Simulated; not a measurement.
# CaO (Lime, Fm-3m): modes against uniaxial strain along [110], part 2 of 2

Wanted: the shifts of the zone-centre modes of CaO (Lime, Fm-3m) with strain.

DFT PBE, scalar-relativistic, plane waves, PAW; PAW set soft_1.

So far, highest optical mode at the zone centre (no LO-TO term) (cm⁻¹): step 4 (modes at rest) 255; step 6 (strain 4 %) 282.

## Step 7: Relaxation of a member: uniaxial strain of -4 % along [110] (continued)

Step by step:

| step | energy less that of the first step (eV) | largest force component (eV/Å) | pressure (GPa) | volume (Å³) |
| --- | --- | --- | --- | --- |
| 1 | 0.0000 | 0.0000 | 3.17 | 27.41 |
| 2 | 0.0000 | 0.0000 | 2.49 | 27.56 |
| 3 | -0.0001 | 0.0000 | 2.64 | 27.53 |
| 4 | -0.0001 | 0.0000 | 2.64 | 27.53 |
| 5* | -0.0002 | 0.0000 | 2.66 | 27.53 |
| 6 | -0.0002 | 0.0000 | 2.64 | 27.53 |
| 7* | -0.0002 | 0.0000 | 2.64 | 27.53 |

Relaxation steps marked * repeat the geometry before them on a plane-wave basis chosen anew for their cell, so energy and pressure can jump there.

The run keeps the 8 symmetry operations that it works with, so distortions that break them were not tested.

| conventional cell, symmetrised | before | after | change |
| --- | --- | --- | --- |
| a (Å) | 3.279 | 3.279 | +0.0 % |
| b (Å) | 3.439 | 3.448 | +0.3 % |
| c (Å) | 4.861 | 4.870 | +0.2 % |
| volume (Å³/atom) | 13.71 | 13.77 | +0.4 % |

Final coordinates:

```cif
data_structure
_symmetry_space_group_name_H-M 'P 1'
_symmetry_Int_Tables_number 1
_cell_length_a 3.4045
_cell_length_b 3.4045
_cell_length_c 3.2793
_cell_angle_alpha 61.209
_cell_angle_beta 61.209
_cell_angle_gamma 60.849
_cell_volume 27.53
loop_
_atom_site_label
_atom_site_type_symbol
_atom_site_fract_x
_atom_site_fract_y
_atom_site_fract_z
_atom_site_occupancy
O1 O 0.50000 0.50000 0.50000 1
Ca2 Ca 0.00000 0.00000 0.00000 1
```

This step gave:

```yaml
pressure: 2.642 GPa
gap_on_the_k_mesh: 3.507 eV
volume_per_atom: 13.77 Å³
```

The forces vanish by symmetry.

The cell grew by 0.4 % in volume.

## Step 8: Modes of this member: uniaxial strain of -4 % along [110]

The zone-centre modes follow for uniaxial strain of -4 % along [110].

Contents of input.yaml:

```yaml
crystal:
  lattice:
    - [-0.0596894322, 2.3784758546, 2.4351214142]
    - [2.3784758546, -0.0596894322, 2.4351214142]
    - [2.3187864224, 2.3187864224, 0.0]
  atoms:
    - { symbol: O, position: [0.5, 0.5, 0.5] }
    - { symbol: Ca, position: [0.0, 0.0, 0.0] }
kpoints:
  mp_grid: { grid: [8, 8, 8] }
hamiltonian:
  xc: pbe
  pseudopotentials: { kind: paw, paw: { folder: soft_1 } }
scf:
  occupations: { method: fixed }
output:
  eigenvalues: true
phonons:
  method: dfpt
```

The run is started by

```
> dft run input.yaml --threads 4 --pin off --max-ram 10240MiB --backend cpu --events-out ev --progress --plain --runs-dir out
```

Wall time 5.1 s (4 threads of Arm Neoverse V1, shared host); peak memory 0.42 GiB.

Numbers from this step:

* sum-rule residual before enforcement: 2.52e-4 eV/Å²
* highest optical mode at the zone centre (no LO-TO term): 292.6 cm⁻¹
* lowest optical zone-centre mode: 229.2 cm⁻¹

Without the LO-TO term. Patterns of degenerate modes are one choice out of their space. Modes at Γ, with each element's share of the kinetic energy:

| mode | frequency (cm⁻¹) | symmetry | O % | Ca % |
| --- | --- | --- | --- | --- |
| 1 | 0.0 | acoustic | 29 | 71 |
| 2 | 0.0 | acoustic | 29 | 71 |
| 3 | 0.0 | acoustic | 29 | 71 |
| 4 | 229.2 | B1u | 71 | 29 |
| 5 | 286.5 | B3u | 71 | 29 |
| 6 | 292.6 | B2u | 71 | 29 |

Without the LO-TO term the lowest optical mode is real, 229 cm⁻¹, and the highest lies at 292.6 cm⁻¹.

Between step 4 and this run (strain -4 %) the value for the highest optical mode at the zone centre (no LO-TO term) moves from 255 cm⁻¹ to 293 cm⁻¹ (+15 %).

## Step 9: All members side by side

The members are set side by side, also those not shown above.

Stress is positive in compression; energies are extrapolated to zero smearing, and E0 is that at rest; the edges not held and the atoms are relaxed in each cell. State of the crystal along the series:

| strain (%) | stress along the axis (GPa) | free strain along [-110] (%) | free strain along [001] (%) | E - E0 (meV/atom) | gap on mesh (eV) |
| --- | --- | --- | --- | --- | --- |
| -4 | 7.924 | 0.9424 | 0.8164 | 13.69 | 3.507 |
| -3 | 5.816 | 0.6766 | 0.633 | 7.552 | 3.549 |
| -2 | 3.793 | 0.4304 | 0.4343 | 3.288 | 3.588 |
| -1 | 1.853 | 0.2043 | 0.2219 | 0.7971 | 3.624 |
| 0 | -0.005299 | 0 | 0 | 0 | 3.658 |
| 1 | -1.775 | -0.1884 | -0.2361 | 0.7748 | 3.629 |
| 2 | -3.462 | -0.3554 | -0.4792 | 3.067 | 3.599 |
| 3 | -5.064 | -0.503 | -0.7295 | 6.781 | 3.567 |
| 4 | -6.582 | -0.6316 | -0.986 | 11.82 | 3.535 |

Without the LO-TO term; optical modes are counted from below at rest and tracked from member to member by their patterns, and modes that stay within 0.3 cm⁻¹ of each other stand once; labels, where given, are those at rest; the edges not held and the atoms are relaxed in each cell. Optical modes along the series:

| strain (%) | optical mode 1 T1u, moving along [-110] (cm⁻¹) | optical mode 2 T1u, moving along [110] (cm⁻¹) | optical mode 3 T1u, moving along [001] (cm⁻¹) |
| --- | --- | --- | --- |
| -4 | 292.6 | 286.5 | 229.2 |
| -3 | 283.6 | 279.6 | 235.5 |
| -2 | 274.3 | 272.1 | 242 |
| -1 | 264.8 | 263.9 | 248.6 |
| 0 | 255.1 | 255.1 | 255.1 |
| 1 | 245.2 | 245.7 | 261.8 |
| 2 | 235.1 | 235.5 | 268.4 |
| 3 | 224.8 | 224.8 | 275 |
| 4 | 214.2 | 213.3 | 281.5 |

Value and slope at zero strain of a cubic (a lower polynomial where under five rows exist) through the rows within 2 % of rest. Slopes at rest:

| mode | frequency (cm⁻¹) | shift per percent of strain (cm⁻¹) | shift per GPa of compressive stress (cm⁻¹) |
| --- | --- | --- | --- |
| optical mode 1 T1u, moving along [-110] | 255.1 | -9.81 | 5.41 |
| optical mode 2 T1u, moving along [110] | 255.1 | -9.14 | 5.04 |
| optical mode 3 T1u, moving along [001] | 255.1 | 6.6 | -3.64 |

## Step 10: Results

| Property | Result |
| --- | --- |
| members | 9 |
| highest optical mode at the zone centre (no LO-TO term), at rest | 255.1 cm⁻¹ |
| Young’s modulus along [110] | 181 GPa |
| optical mode 1 T1u, moving along [-110], shift per percent | -9.81 cm⁻¹ |
| optical mode 2 T1u, moving along [110], shift per percent | -9.14 cm⁻¹ |
| optical mode 3 T1u, moving along [001], shift per percent | 6.60 cm⁻¹ |

**Reading.** The stress changes by 1.81 GPa for each percent, a Young’s modulus of 181 GPa along [110]. For each percent the free edges respond with -0.20 % along [-110] and -0.23 % along [001]. The strain lowers the symmetry: the level at 255.1 cm⁻¹ splits, into 292.6, 286.5 and 229.2 cm⁻¹ at -4 %. The fastest shift in the table of slopes is -9.8 cm⁻¹ for each percent (optical mode 1 T1u, moving along [-110]), or 5.4 cm⁻¹ for each GPa of compressive stress. For small strain, the measured shift of a line that Raman or infrared light can see, divided by its slope, estimates the stress, if the state of stress is of this kind. For infrared-active modes these slopes hold for the transverse lines; longitudinal ones carry the field and shift otherwise. These are harmonic frequencies at zero temperature: anharmonic shifts, linewidths and thermal expansion are left out. Only the zone centre was solved, so an instability at another wavevector cannot show here.

[Logs are printed without paths, hosts, clocks, repeated set-up lines and the standing remarks that a program may print on its own settings, such as how far it seeks lower states.]

[Hosts, paths, dates, database ids (printed as entryN), source tags and the programs' standing remarks are cut or masked in the printed files.]
